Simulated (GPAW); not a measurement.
BeTe (F-43m), treated twice.

The database entry behind the starting cell differs from later determinations by our own check (an axis about 1.5 % short against later determinations), so it need not match the best structure at ambient conditions.

```cif
data_structure
_symmetry_space_group_name_H-M 'P 1'
_symmetry_Int_Tables_number 1
_cell_length_a 3.9174
_cell_length_b 3.9174
_cell_length_c 3.9174
_cell_angle_alpha 60.000
_cell_angle_beta 60.000
_cell_angle_gamma 60.000
_cell_volume 42.51
loop_
_atom_site_label
_atom_site_type_symbol
_atom_site_fract_x
_atom_site_fract_y
_atom_site_fract_z
_atom_site_occupancy
Be1 Be 0.00000 0.00000 0.00000 1
Te2 Te 0.25000 0.25000 0.25000 1
```

The cell and positions come from the Crystallography Open Database and are kept as given unless a step says otherwise. Spin-orbit coupling is left out unless a run names it.

The first (GPAW, G0W0 on PBE, PAW, 4×4×4 mesh, 134 bands, screening to 125 eV, Godby-Needs plasmon pole) moved the gap on the mesh from 1.86 eV to 2.56 eV.

Question: What gap does the second give (GPAW, G0W0 on PBE, PAW, 4×4×4 mesh, 134 bands, screening to 125 eV, multipole)?

2.58 eV, that is +0.03 eV from the first. These two treatments agree here; that need not hold for other pole counts or grids.

These stock PAW sets were not made for GW; the filled d or f shell of Te lies in the frozen core, which bears on start and correction.

In the G0W0 run levels were corrected at 2 k points alone, so a gap called «on the mesh» is the least over those, and an edge elsewhere would be missed.

Measured cost of this study's runs, whether or not they are used above (GPAW, PBE, BeTe, 2 atoms, k-mesh 4×4×4, cutoff 600 eV), all on 4 MPI ranks of Arm Neoverse V1, shared host:

| run | bands | screening cutoff | frequencies | wall time |
| --- | --- | --- | --- | --- |
| states at fixed density | 144 | – | – | 9.6 s |
| G0W0 | 134 | 125 eV | plasmon pole | 27 s |
| G0W0 | 134 | 125 eV | – | 43 s |

Each time is that of one step. Some steps read the files of earlier runs, which need not all be listed here.

[Paths, hosts, dates, memory and timing lines, banners, echoed tables and standing remarks are left out of the program output.]

[Logs are printed without paths, hosts, clocks, repeated set-up lines and the standing remarks that a program may print on its own settings, such as how far it seeks lower states.]

[Runs of the session that timed out or met a known fault of the program may be left out.]

[Hosts, paths, dates, database ids (printed as entryN), source tags and the programs' standing remarks are cut or masked in the printed files.]
